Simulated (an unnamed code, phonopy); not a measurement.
# SiC (Moissanite 3C): free energy at 0 K against volume, fitted and tested on a withheld row

System: SiC (Moissanite 3C), 1 Si and 1 C in the cell, space group F-43m. From the study “SiC (Moissanite 3C, F-43m): phonons against volume”.

Method: DFT PBE, scalar-relativistic, plane waves, PAW (unnamed code). Settings shared by all rows: cutoff 420 eV.

The table, with one value held back:

| volume (Å³/atom) | free energy at 0 K (meV/atom) |
| --- | --- |
| 10.187 | 10.94 |
| 10.344 | ? |
| 10.502 | 0.88 |
| 10.659 | 0.73 |
| 10.817 | 3.52 |
| 11.027 | 11.49 |

Q: What free energy at 0 K should the row at volume = 10.344 Å³/atom hold? Fit a suitable law to the other rows.

**Law.** Energy against volume follows the Birch–Murnaghan form, which is a polynomial in the Eulerian strain: second order (which fixes B′ at 4), a parabola in t = (V/10.659)^(−2/3) − 1. In symbols, E = c0 + c1 t + c2 t², with free energy at 0 K in meV/atom.

**Fit.** Least squares on 5 rows gives c0 = 0.72557, c1 = -137.419 and c2 = 15353.5.

| volume (Å³/atom) | t | computed | fit | computed − fit |
| --- | --- | --- | --- | --- |
| 10.187 | 0.030655 | 10.94 | 10.941 | -0.001 |
| 10.502 | 0.0099417 | 0.88 | 0.877 | 0.003 |
| 10.659 | 0 | 0.73 | 0.726 | 0.004 |
| 10.817 | -0.0097616 | 3.52 | 3.530 | -0.010 |
| 11.027 | -0.022374 | 11.49 | 11.486 | 0.004 |

The slope vanishes at t = 0.004475, so the minimum lies at V = 10.659 × (1 + t)^(−3/2) = 10.59 Å³/atom. There B = V d²E/dV² = (4/9)(1 + t)² (d²E/dt²) / V = 208 GPa.

**Prediction.** At volume = 10.344 Å³/atom, t = 0.0202, so the law predicts 4.215 meV/atom. The computed value is 4.21 meV/atom, within one unit of its last digit of the prediction. The row lies between fitted rows, so this is an interpolation. The miss is of the size of the rounding of the printed values.

Measured cost of this study's runs, whether or not they are used above (unnamed code, PBE, SiC, 2 atoms, cutoff 420 eV), all on 2 threads of Arm Neoverse V2, shared host:

| run | k-mesh | q-mesh | runs | wall time |
| --- | --- | --- | --- | --- |
| SCF | 8×8×8 | – | 1 | 0.4 s |
| cell relaxation | 10×10×10 | – | 1 | 3.4 s |
| cell relaxation | 12×12×12 | – | 1 | 2.2 s |
| DFPT phonons | 12×12×12 | 4×4×4 | 6 | 91 to 94 s each |
| SCF | 12×12×12 | – | 5 | 0.7 to 0.98 s each |

[Hosts, paths, dates, database ids (printed as entryN), source tags and the programs' standing remarks are cut or masked in the printed files.]

[A step with changed settings may run another functional than the one named; its input shows which.]
